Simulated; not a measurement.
**MgIn2O4: what the settings do to the optical spectrum**

Settings are changed, step by step, from a base run on MgIn2O4.

Program: an electronic-structure code. Level of theory: DFT, PBEsol, plane-wave PAW, default files, scalar-relativistic, independent-particle optical response without local fields. Results are calculated unless marked as measured.

### Step 1. The starting structure

The structure is cubic, space group Fd-3m (No. 227). The conventional cell has a = 9.060 Å, b = 9.060 Å, c = 9.060 Å, α = 90.00°, β = 90.00°, γ = 90.00°. Nearest to In lie 6 O at 2.21 Å. Mg has 4 O at 2.05 Å nearest. O has 1 Mg at 2.05 Å and 3 In at 2.21 Å nearest. Farther neighbours and most contacts between anions are not listed.

### Step 2. Spectrum

With the density converged, the vertical transitions are summed over the zone.

The input, input.yaml:

```yaml
crystal:
  lattice:
    - [0.0, 4.529841, 4.529841]
    - [4.529841, 0.0, 4.529841]
    - [4.529841, 4.529841, 0.0]
  atoms:
    - { symbol: In, position: [0.625, 0.625, 0.125] }
    - { symbol: In, position: [0.625, 0.125, 0.625] }
    - { symbol: In, position: [0.625, 0.625, 0.625] }
    - { symbol: In, position: [0.125, 0.625, 0.625] }
    - { symbol: Mg, position: [0.0, 0.0, 0.0] }
    - { symbol: Mg, position: [0.25, 0.25, 0.25] }
    - { symbol: O, position: [0.392634, 0.869122, 0.869122] }
    - { symbol: O, position: [0.380878, 0.380878, 0.380878] }
    - { symbol: O, position: [0.869122, 0.392634, 0.869122] }
    - { symbol: O, position: [0.869122, 0.869122, 0.392634] }
    - { symbol: O, position: [0.380878, 0.857366, 0.380878] }
    - { symbol: O, position: [0.380878, 0.380878, 0.857366] }
    - { symbol: O, position: [0.857366, 0.380878, 0.380878] }
    - { symbol: O, position: [0.869122, 0.869122, 0.869122] }
kpoints:
  mp_grid: { grid: [4, 4, 4] }
scf:
  occupations: { method: fixed }
hamiltonian:
  xc: pbesol
  pseudopotentials: { kind: paw }
output:
  optics:
    e_range: [0, 12]
    de: 0.05
    sigma: 0.1
    nscf_kmesh: { grid: [4, 4, 4] }
    bands: { spectra_wanted_up_to: 12 }
```

Command:

```
$ dft run input.yaml --threads 8 --pin off --max-ram 16384MiB --backend cpu --events-out ev --progress --plain --runs-dir out
```

Numbers of over 12 decimals in the logs are rounded to 6 here.

Log:

```text
[...]
Crystal: 14 atoms, lattice volume = 185.900 Å³
Basis set: ecut = 420 eV, 3695 PW (Γ)
Bands: 74, of which v1, the nominal top of the filled ones, is band 60 counted from 1 (59 counted from 0)
[...]
Space group: Fd-3m (ITA 227), of the structure as read, at distance tolerance 5.7e-5 Å
k-points: 8 of 64
[...]
preconditioner: auto → Resta (q_TF=auto, 2.536 Å⁻¹)  ε∞=4.1  [insulator: Δε(μ)=1.582 eV  Ē_g=15.663 eV  n_scr=58 (ndim 8)  ℏωp=27.8 eV  f_vac=0.054  ε∞_Penn≈4.1]
[...]
SCF 1 converged in 10 iterations: F = -30418.956201 eV  dr2 = 1.55e-12
[...]
SCF converged after 10 iterations
Free energy (F): -30418.956201 eV
[...]
Fermi energy:    6.988965 eV
[...]
(head of the table of spectra)
# eps_inf(xx yy zz) = 4.408074 4.408074 4.408074
# eps_inf_bands = all
# eps_inf_summed_bands(xx yy zz) = 4.167386 4.167386 4.167386
# eps_inf_completed(xx yy zz) = 4.408074 4.408074 4.408074
# k_sum = mesh_cells
# eps2_relative_error = 0.0017
# eps_inf_relative_error = 0.0043
# f_sum_n_eff(xx yy zz) = 45.711476 45.711476 45.711476 of n_electrons = 120.000000
# f_sum_n_eff_momentum_only(xx yy zz) = 39.256886 39.256886 39.256886
# n_bands = 112
# n_bands_set_by = photon_energy
# valid_up_to_ev = 22.383613
# evaluated_top_ev = 97.300000
# all_electron_strengths = true
# band_completion = completed
# lanczos_steps = 8
# wanted_up_to_ev = 12.000000
# change_inside_cells = 0.0008 (estimated)
```

The job ended after 20 s (8 threads of Arm Neoverse V2, shared host; peak memory 1.7 GiB).

Numbers from this step:

```
electronic dielectric constant ε∞, mean over x, y and z (by symmetry where fewer were run)                                                          : 4.408
absorption onset, first axis (α over 10⁴ cm⁻¹, or the direct gap if that lies higher)                                                               : 2.388 eV
main peak of Im epsilon, first axis                                                                                                                 : 6.959 eV
photocurrent from vertical transitions in a film 500 nm thick on a perfect mirror (two passes), AM1.5G, no front reflection, all carriers collected : 9.112 mA/cm²
least direct gap on the mesh                                                                                                                        : 1.732 eV
bands summed                                                                                                                                        : 112
spectra valid up to                                                                                                                                 : 22.38 eV
program's estimate of the k-sum error in Im epsilon                                                                                                 : 0.17 %
electrons in the f-sum                                                                                                                              : 45.71
```

Table of Im ε, any direction by photon energy; read off at these points:

photon energy (eV), Im ε, any direction and a bar:
```
    1.500       0.00 
    1.750       0.00 
    2.000       0.02 
    2.250       0.05 
    2.500       0.55 ###
    2.750       1.09 ######
    3.000       1.34 #######
    3.250       1.50 ########
    3.500       1.63 #########
    3.750       1.74 ##########
    4.000       1.84 ##########
    4.250       1.92 ###########
    4.500       2.11 ############
    4.750       2.24 ############
    5.000       2.45 #############
    5.250       2.45 #############
    5.500       1.97 ###########
    5.750       1.97 ###########
    5.950       2.85 ################
    6.000       2.84 ################
    6.250       2.66 ###############
    6.500       3.81 #####################
    6.750       3.64 ####################
    6.950       5.48 ##############################
    7.000       5.37 #############################
    7.250       4.91 ###########################
    7.500       4.92 ###########################
    7.750       3.75 #####################
    8.000       3.96 ######################
    8.250       3.81 #####################
    8.500       2.73 ###############
    8.750       2.47 #############
    9.000       3.29 ##################
    9.250       4.48 #########################
    9.300       4.52 #########################
    9.500       3.34 ##################
    9.750       2.51 ##############
   10.000       2.52 ##############
   10.150       2.77 ###############
   10.250       2.66 ###############
   10.500       2.10 ###########
   10.750       2.22 ############
   11.000       2.74 ###############
   11.150       3.11 #################
   11.250       2.86 ################
   11.500       2.56 ##############
   11.750       2.17 ############
   12.000       1.86 ##########
```

### Step 3. Functional LDA

The cell stays as it is, so only the potential changes with the functional.

This step: DFT, LDA, plane-wave PAW, default files, scalar-relativistic, independent-particle optical response without local fields.

input.yaml, as its differences from that of step 2:

```diff
@@ -25,3 +25,3 @@
 hamiltonian:
-  xc: pbesol
+  xc: lda
   pseudopotentials: { kind: paw }
```

Log:

```text
[...]
Crystal: 14 atoms, lattice volume = 185.900 Å³
Basis set: ecut = 420 eV, 3695 PW (Γ)
Bands: 74, of which v1, the nominal top of the filled ones, is band 60 counted from 1 (59 counted from 0)
[...]
k-points: 8 of 64
[...]
SCF 1 converged in 10 iterations: F = -30080.647178 eV  dr2 = 4.93e-13
[...]
SCF converged after 10 iterations
Free energy (F): -30080.647178 eV
[...]
Fermi energy:    6.729491 eV
[...]
(head of the table of spectra)
# eps_inf(xx yy zz) = 4.463948 4.463948 4.463948
# eps_inf_bands = all
# eps_inf_summed_bands(xx yy zz) = 4.222407 4.222407 4.222407
# eps_inf_completed(xx yy zz) = 4.463948 4.463948 4.463948
# k_sum = mesh_cells
# eps2_relative_error = 0.0018
# eps_inf_relative_error = 0.0043
# f_sum_n_eff(xx yy zz) = 45.770942 45.770942 45.770942 of n_electrons = 120.000000
# f_sum_n_eff_momentum_only(xx yy zz) = 39.357016 39.357016 39.357016
# n_bands = 112
# n_bands_set_by = photon_energy
# valid_up_to_ev = 22.272856
# evaluated_top_ev = 96.700000
# all_electron_strengths = true
# band_completion = completed
# lanczos_steps = 8
# wanted_up_to_ev = 12.000000
# change_inside_cells = 0.0008 (estimated)
```

Run time: 20 s. Hardware: 8 threads; peak memory 1.7 GiB; 2.2 min of CPU time.

Read-outs, printed or worked out from the files:

| Item | Value |
| --- | --- |
| electronic dielectric constant ε∞, mean over x, y and z (by symmetry where fewer were run) | 4.464 |
| absorption onset, first axis (α over 10⁴ cm⁻¹, or the direct gap if that lies higher) | 2.358 eV |
| main peak of Im epsilon, first axis | 6.867 eV |
| photocurrent from vertical transitions in a film 500 nm thick on a perfect mirror (two passes), AM1.5G, no front reflection, all carriers collected | 9.615 mA/cm² |
| least direct gap on the mesh | 1.694 eV |
| spectra valid up to | 22.27 eV |
| program's estimate of the k-sum error in Im epsilon | 0.18 % |
| electrons in the f-sum | 45.77 |

The runs together. The Im ε by photon energy; read off at these points:

```csv
photon energy (eV),base run,functional LDA
1.500,0,0
1.750,8.4e-4,0.00189
2.000,0.0192,0.0238
2.250,0.0547,0.0659
2.500,0.555,0.665
2.750,1.09,1.14
3.000,1.34,1.38
3.250,1.50,1.54
3.500,1.63,1.67
3.750,1.74,1.78
4.000,1.84,1.87
4.250,1.92,1.97
4.500,2.11,2.21
4.750,2.24,2.32
5.000,2.45,2.53
5.250,2.45,2.36
5.500,1.97,1.81
5.750,1.97,2.38
5.950,2.85,2.73
6.000,2.84,2.50
6.250,2.66,3.02
6.500,3.81,3.78
6.750,3.64,4.72
6.850,4.69,5.83
6.950,5.48,5.46
7.000,5.37,5.21
7.250,4.91,5.10
7.500,4.92,4.65
7.750,3.75,3.93
8.000,3.96,4.07
8.250,3.81,3.44
8.500,2.73,2.62
8.750,2.47,2.69
9.000,3.29,3.90
9.200,4.27,4.57
9.250,4.48,4.38
9.300,4.52,4.03
9.500,3.34,3.27
9.750,2.51,2.14
10.000,2.52,2.71
10.150,2.77,2.65
10.250,2.66,2.33
10.500,2.10,2.17
10.750,2.22,2.19
11.000,2.74,3.06
11.150,3.11,2.97
11.250,2.86,2.77
11.500,2.56,2.51
11.750,2.17,2.08
12.000,1.86,1.81
```

ε∞ goes from 4.41 to 4.46, the least direct gap goes from 1.73 to 1.69 eV, the onset goes from 2.39 to 2.36 eV and the main peak goes from 6.96 to 6.87 eV, at about the same cost.

### Step 4. Norm-conserving files

The geometry of step 2 again, with the potentials and the cutoff changed.

Another family of potentials for the same physics.

This step: DFT, PBEsol, plane waves, norm-conserving files, scalar-relativistic, independent-particle optical response without local fields.

input.yaml, as its differences from that of step 3:

```diff
@@ -25,4 +25,4 @@
 hamiltonian:
-  xc: lda
-  pseudopotentials: { kind: paw }
+  xc: pbesol
+  pseudopotentials: { kind: nc }
 output:
```

The cutoff isn't typed and follows the default for these files.

Log:

```text
[...]
Crystal: 14 atoms, lattice volume = 185.900 Å³
Basis set: ecut = 1142.878222 eV, 16361 PW (Γ)
Bands: 74, of which v1, the nominal top of the filled ones, is band 60 counted from 1 (59 counted from 0)
[...]
k-points: 8 of 64
[...]
SCF 1 converged in 8 iterations: F = -14041.385108 eV  dr2 = 7.65e-8
[...]
SCF converged after 8 iterations
Free energy (F): -14041.385108 eV
[...]
Fermi energy:    7.143197 eV
[...]
(head of the table of spectra)
# eps_inf(xx yy zz) = 4.463478 4.463478 4.463478
# eps_inf_bands = all
# eps_inf_summed_bands(xx yy zz) = 4.218968 4.218968 4.218968
# eps_inf_completed(xx yy zz) = 4.463478 4.463478 4.463478
# k_sum = mesh_cells
# eps2_relative_error = 0.0014
# eps_inf_relative_error = 0.0046
# f_sum_n_eff(xx yy zz) = 48.361792 48.361792 48.361792 of n_electrons = 120.000000
# f_sum_n_eff_momentum_only(xx yy zz) = 45.012569 45.012569 45.012569
# n_bands = 112
# n_bands_set_by = photon_energy
# valid_up_to_ev = 22.653351
# evaluated_top_ev = 97.650000
# band_completion = completed
# lanczos_steps = 13
# wanted_up_to_ev = 12.000000
# change_inside_cells = 0.0008 (estimated)
```

Wall time 50 s (8 threads); peak memory 2.6 GiB; 6.1 min of CPU time.

This step gave:

```
electronic dielectric constant ε∞, mean over x, y and z (by symmetry where fewer were run)                                                          : 4.463
absorption onset, first axis (α over 10⁴ cm⁻¹, or the direct gap if that lies higher)                                                               : 2.378 eV
main peak of Im epsilon, first axis                                                                                                                 : 6.942 eV
photocurrent from vertical transitions in a film 500 nm thick on a perfect mirror (two passes), AM1.5G, no front reflection, all carriers collected : 9.172 mA/cm²
least direct gap on the mesh                                                                                                                        : 1.738 eV
spectra valid up to                                                                                                                                 : 22.65 eV
program's estimate of the k-sum error in Im epsilon                                                                                                 : 0.14 %
electrons in the f-sum                                                                                                                              : 48.36
```

The Im ε has structure finer than the step of the table below, so its rows give means over 0.5 eV, whole bins alone (the curve runs from 0 to 12 eV). Peaks (eV: height): base run 5.15: 2.53, 6.95: 5.48, 9.30: 4.52, 11.15: 3.11; norm-conserving files 5.15: 2.52, 6.95: 5.48, 9.25: 4.50, 11.15: 3.24.

The runs together. The Im ε by photon energy; means over each step:

```csv
photon energy (eV),base run,norm-conserving files
1.5,7.0e-5,6.0e-5
2.0,0.0216,0.0213
2.5,0.543,0.562
3.0,1.32,1.33
3.5,1.63,1.63
4.0,1.83,1.84
4.5,2.11,2.12
5.0,2.42,2.41
5.5,2.02,1.99
6.0,2.55,2.50
6.5,3.52,3.51
7.0,4.90,4.94
7.5,4.63,4.60
8.0,3.91,3.95
8.5,2.90,2.88
9.0,3.32,3.41
9.5,3.53,3.49
10.0,2.49,2.50
10.5,2.23,2.27
11.0,2.69,2.77
11.5,2.54,2.65
```

ε∞ goes from 4.41 to 4.46, the least direct gap goes from 1.73 to 1.74 eV, the onset goes from 2.39 to 2.38 eV and the main peak goes from 6.96 to 6.94 eV, at 2.5 times the base run's time.

### Step 5. The ladder

Times are for 8 threads of Arm Neoverse V2, shared host. The runs compared:

```csv
no.,run,"electronic dielectric constant ε∞, mean over x, y and z (by symmetry where fewer were run)",least direct gap on the mesh (eV),"main peak of Im epsilon, first axis (eV)","absorption onset, first axis (α over 10⁴ cm⁻¹, or the direct gap if that lies higher) (eV)",time,memory (GiB)
1,spectrum,4.408,1.732,6.959,2.388,20 s,1.7
2,functional LDA,4.464,1.694,6.867,2.358,20 s,1.7
3,norm-conserving files,4.463,1.738,6.942,2.378,50 s,2.6
```

### Step 6. Outcome

```json
{
 "electronic dielectric constant ε∞, mean over x, y and z (by symmetry where fewer were run) (independent particles)": "4.41",
 "absorption onset, first axis (α over 10⁴ cm⁻¹, or the direct gap if that lies higher)": "2.39 eV",
 "main peak of Im epsilon, first axis": "6.96 eV",
 "photocurrent from vertical transitions in a film 500 nm thick on a perfect mirror (two passes), AM1.5G, no front reflection, all carriers collected": "9.11 mA/cm²"
}
```

What this shows: ε∞ moves most in “functional LDA” (+1 %) and “norm-conserving files” (+1 %). The absorption coefficient passes 10⁴ cm⁻¹ only at 2.39 eV, 0.66 eV above the least direct gap: the lowest transitions are weak or forbidden for this polarisation, or few states take part. Excitons and phonon-assisted transitions are missing, and so are local fields; PBEsol gaps are as a rule too small, which pulls the onset down and ε∞ up. In the base run ε includes the program's bounded estimate of what the bands above those summed add. Spin-orbit coupling is left out although heavy atoms are present.

[Logs are printed without paths, hosts, clocks, repeated set-up lines and the standing remarks that a program may print on its own settings, such as how far it seeks lower states.]

[Hosts, paths, dates, database ids (printed as entryN), source tags and the programs' standing remarks are cut or masked in the printed files.]
